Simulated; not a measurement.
# Zone-boundary phonon frequencies of LuAs at L from its elastic constants

## What is wanted

Rare-earth arsenides such as LuAs can be grown as semimetallic layers on III–V semiconductors. How heat crosses such an interface depends on which phonon frequencies the two sides share, and zone-boundary modes matter there because many states lie near them. This memo asks which frequencies at L, the zone boundary along [111], follow from three elastic constants if only neighbouring atomic planes are coupled.

| quantity | symbol | value | unit | origin |
| --- | --- | --- | --- | --- |
| elastic constant C₁₁, ions relaxed, 0 K | $C_{11}$ | 230.8 | GPa | computed [1] |
| elastic constant C₁₂, ions relaxed, 0 K | $C_{12}$ | 22.64 | GPa | computed [1] |
| elastic constant C₄₄, ions relaxed, 0 K | $C_{44}$ | 43.67 | GPa | computed [1] |
| cubic lattice constant | $a$ | 5.5471 | Å | computed [1] |
| mass of Lu | $M_1$ | 174.97 | u | tabulated atomic mass (natural abundance) |
| mass of As | $M_2$ | 74.922 | u | tabulated atomic mass (natural abundance) |

[1] Computed: unnamed code, DFT LDA, scalar-relativistic, plane waves, PAW.

Constants: $u$ = 1.6605×10⁻²⁷ kg; $c$ = 2.9979×10⁸ m/s.

The elastic constants and the phonons used for comparison come from separate runs at nearly the same volume.

The runs behind the computed values (settings):

| task | program | k mesh | q mesh or supercell | cutoff | occupations | volume an atom (Å³) | gap on the mesh (eV) |
| --- | --- | --- | --- | --- | --- | --- | --- |
| elastic | unnamed code | 16×16×16 | none | 420 eV | gaussian 0.1 eV | 21.335 | none |
| phonons by linear response | unnamed code | 12×12×12 | 4×4×4 | 420 eV | methfessel-paxton 0.15 eV | 21.339 | none |

## The chain of planes

In rocksalt LuAs, the (111) planes are alternately all Lu and all As, with equal spacing $d$. For a wave along [111] each plane moves rigidly, and the threefold axis separates longitudinal from transverse motion. Both statements are exact within the harmonic approximation. The real assumption is that a single spring $K$, counted per atom of a plane, joins neighbouring planes and nothing reaches farther. With $u_n$ for Lu planes and $w_n$ for As planes,

$$M_1\ddot u_n=K(w_n+w_{n-1}-2u_n),\qquad M_2\ddot w_n=K(u_{n+1}+u_n-2w_n).$$

Plane waves give

$$\omega^2=K\left(\frac1{M_1}+\frac1{M_2}\right)\pm K\sqrt{\left(\frac1{M_1}+\frac1{M_2}\right)^2-\frac{4\sin^2 qd}{M_1M_2}}.$$

At L, $q=\pi/2d$ and one sublattice rests, so that $\omega=\sqrt{2K/M_1}$ or $\sqrt{2K/M_2}$. At the zone centre the optical mode has $\omega=\sqrt{2K/\mu}$, with $1/\mu=1/M_1+1/M_2$.

A uniform strain $\varepsilon$ stretches both springs in a cell by $\varepsilon d$. Equating their energy to $\tfrac12C\varepsilon^2v$ gives

$$K=\frac{Cv}{2d^2}.$$

For small $q$ the acoustic branch then becomes $\omega=q\sqrt{Cv/(M_1+M_2)}=q\sqrt{C/\rho}$, the ordinary sound wave, as it must.

## Working

**Geometry.**

$$d=\frac{a}{2\sqrt3}=\frac{5.5471\ \text{Å}}{2\sqrt3}=1.601\ \text{Å},\qquad v=\frac{a^3}{4}=\frac{(5.5471\ \text{Å})^3}{4}=42.67\ \text{Å}^3$$

**Longitudinal modulus and sound velocity.** The elastic wave equation for [111] gives

$$C_L=\frac{C_{11}+2C_{12}+4C_{44}}3=\frac{230.8+2\times22.64+4\times43.67}{3}\ \text{GPa}=150.3\ \text{GPa}.$$

$$v_L=\sqrt{\frac{150.3\times10^9\times42.67\times10^{-30}}{(174.97+74.922)\times1.6605\times10^{-27}}}\ \text{m/s}=3931\ \text{m/s}$$

**Longitudinal spring.**

$$K_L=\frac{150.3\times10^9\times42.67\times10^{-30}}{2\,(1.601\times10^{-10})^2}\ \text{N/m}=125.1\ \text{N/m}$$

**Longitudinal modes at L.** Angular frequency becomes wavenumber through $\tilde\nu=\omega/(2\pi c)$; the factor 100 below converts m⁻¹ to cm⁻¹. With Lu moving,

$$\tilde\nu_{LA}=\frac{\sqrt{2\times125.1/(174.97\times1.6605\times10^{-27})}}{2\pi\times2.9979\times10^8\times100}\ \text{cm}^{-1}=155.8\ \text{cm}^{-1}.$$

With As moving,

$$\tilde\nu_{LO}=\frac{\sqrt{2\times125.1/(74.922\times1.6605\times10^{-27})}}{2\pi\times2.9979\times10^8\times100}\ \text{cm}^{-1}=238.1\ \text{cm}^{-1}.$$

**Zone centre.** The same spring also fixes the longitudinal optical mode there, which serves as a test of the model:

$$\tilde\nu_0=\frac{\sqrt{2\times125.1\,(1/174.97+1/74.922)/(1.6605\times10^{-27})}}{2\pi\times2.9979\times10^8\times100}\ \text{cm}^{-1}=284.5\ \text{cm}^{-1}$$

**Transverse modes at L.** The transverse modulus along [111] is $(C_{11}-C_{12}+C_{44})/3$, hence

$$K_T=\frac{\frac13(230.8-22.64+43.67)\times10^9\times42.67\times10^{-30}}{2\,(1.601\times10^{-10})^2}\ \text{N/m}=69.87\ \text{N/m},$$

$$\tilde\nu_{TA}=\frac{\sqrt{2\times69.87/(174.97\times1.6605\times10^{-27})}}{2\pi\times2.9979\times10^8\times100}\ \text{cm}^{-1}=116.4\ \text{cm}^{-1}.$$

The upper transverse mode lies higher by $\sqrt{M_1/M_2}$, the factor that also separates the longitudinal pair, $238.1/155.8\approx1.5$. This puts it at roughly 180 cm⁻¹.

| step | symbol | value | unit |
| --- | --- | --- | --- |
| spacing of neighbouring planes | $d$ | 1.601 | Å |
| volume of the primitive cell | $v$ | 42.67 | Å³ |
| modulus of the longitudinal wave along [111] | $C_L$ | 150.3 | GPa |
| longitudinal sound velocity | $v_L$ | 3931 | m/s |
| longitudinal spring between neighbouring planes | $K_L$ | 125.1 | N/m |
| longitudinal acoustic frequency at L | $\tilde\nu_{LA}$ | 155.8 | cm⁻¹ |
| longitudinal optical frequency at L | $\tilde\nu_{LO}$ | 238.1 | cm⁻¹ |
| longitudinal optical frequency at the zone centre | $\tilde\nu_0$ | 284.5 | cm⁻¹ |
| transverse spring | $K_T$ | 69.87 | N/m |
| transverse acoustic frequency at L | $\tilde\nu_{TA}$ | 116.4 | cm⁻¹ |

## Answer and doubt

The reference is a linear-response phonon calculation at the same level of theory, made directly at each wavevector. In its list for L the two degenerate pairs are transverse and the single modes longitudinal.

All computed frequencies at L (computed: unnamed code, DFT LDA, scalar-relativistic, plane waves, PAW):

| mode | frequency (cm⁻¹) |
| --- | --- |
| 1 | 101.3 |
| 2 | 101.3 |
| 3 | 152.7 |
| 4 | 175.2 |
| 5 | 175.2 |
| 6 | 205.7 |

| quantity | model | reference value | unit | model less reference |
| --- | --- | --- | --- | --- |
| lower longitudinal mode at L, against the phonon calculation at that wavevector | 155.8 | 152.7 (a) | cm⁻¹ | +3.1 (+2.0 %) |
| upper longitudinal mode at L, against the phonon calculation at that wavevector | 238.1 | 205.7 (a) | cm⁻¹ | +32.4 (+15.8 %) |
| longitudinal optical mode at the zone centre, against the phonon calculation at that wavevector | 284.5 | 181.0 (a) | cm⁻¹ | +104 (+57 %) |
| lower transverse mode at L, against the phonon calculation at that wavevector | 116.4 | 101.3 (a) | cm⁻¹ | +15.1 (+14.9 %) |

(a) Full calculation, as in [1].

The elastic constants thus give two longitudinal frequencies and two transverse pairs at L. Two of the four values agree with the fuller calculation to about 2 %: the lower longitudinal and the upper transverse. The other two are about 15 % too high. For interface work the phonon values in the list are the ones to use; inelastic neutron or X-ray scattering along [111] would test them on a real crystal. To repair the chain itself, one needs the computed force constants between more distant planes.

## Why the chain misses, and why one longitudinal mode fits

The elastic constants already contradict the single-spring assumption. In a cubic semimetal the carriers screen the macroscopic field, so the zone-centre optical modes have one common frequency for all polarizations. With neighbouring planes alone this would require $K_L=K_T$, whereas their ratio is 1.79.

To see what farther planes do, let $K_1$ join neighbouring planes, $K_3$ third neighbours, and $A$ and $B$ the nearest Lu–Lu and As–As planes. Under strain these springs stretch by $\varepsilon d$, $3\varepsilon d$ and $2\varepsilon d$, so the elastic estimate contains

$$2K=2K_1+18K_3+4A+4B.$$

At L, successive planes of the moving sublattice are in antiphase and the other sublattice rests. The true restoring constant is therefore $2K_1+2K_3+4A$ for Lu and $2K_1+2K_3+4B$ for As. At the zone centre it is $2K_1+2K_3$. The excess of the estimate is

$$16K_3+4B\ \ (\text{Lu}),\qquad 16K_3+4A\ \ (\text{As}),\qquad 16K_3+4A+4B\ \ (\text{centre}).$$

Since restoring constants go as frequency squared, the longitudinal comparison gives these excesses as fractions of $2K_L$:

$$1-\left(\frac{152.7}{155.8}\right)^2\approx0.04,\qquad 1-\left(\frac{205.7}{238.1}\right)^2\approx0.25,\qquad 1-\left(\frac{181.0}{284.5}\right)^2\approx0.60.$$

Assigning the lower mode to Lu rests on the masses; the reverse order would need a restoring constant on Lu about four times that on As.

If the nearest like planes alone were responsible, the first two fractions would add up to the third. They fall short by about 0.3, which calls for a negative $K_3$. In a chain cut off at third neighbours, a spring of only about 4 % of $K_L$ in magnitude would do, because strain gives it a large weight. The full calculation confirms the negative sign but makes $K_3$ stronger than this, and it also shows positive springs between like planes farther apart. In the lower longitudinal mode the negative and positive terms nearly cancel, and the 2 % agreement there is owed to this cancellation rather than to short-ranged coupling. In the upper mode the Lu–Lu term takes the place of the As–As term; being larger, it leaves the estimate too high.

Wall times in the study that this comes from, which may hold more runs than are used here (LDA, LuAs, 2 atoms), on shared hosts:

| run | k-mesh | cutoff | q-mesh | hardware | runs | wall time |
| --- | --- | --- | --- | --- | --- | --- |
| cell relaxation | 12×12×12 | 420 eV | – | 4 threads of AMD EPYC 7R43 (Zen 3) | 2 | 4.6 to 13 s each |
| DFPT phonons | 12×12×12 | 420 eV | 4×4×4 | 4 threads of AMD EPYC 7R43 (Zen 3) | 1 | 11 min |
| cell relaxation | 10×10×10 | 590 eV | – | 4 threads of Arm Neoverse N1 | 1 | 24 s |
| cell relaxation | 16×16×16 | 420 eV | – | 4 threads of Arm Neoverse N1 | 1 | 38 s |
| elastic constants | 16×16×16 | 420 eV | – | 4 threads of Arm Neoverse N1 | 1 | 74 s |

[Starting structures of one or more of these runs were taken from the Materials Project.]
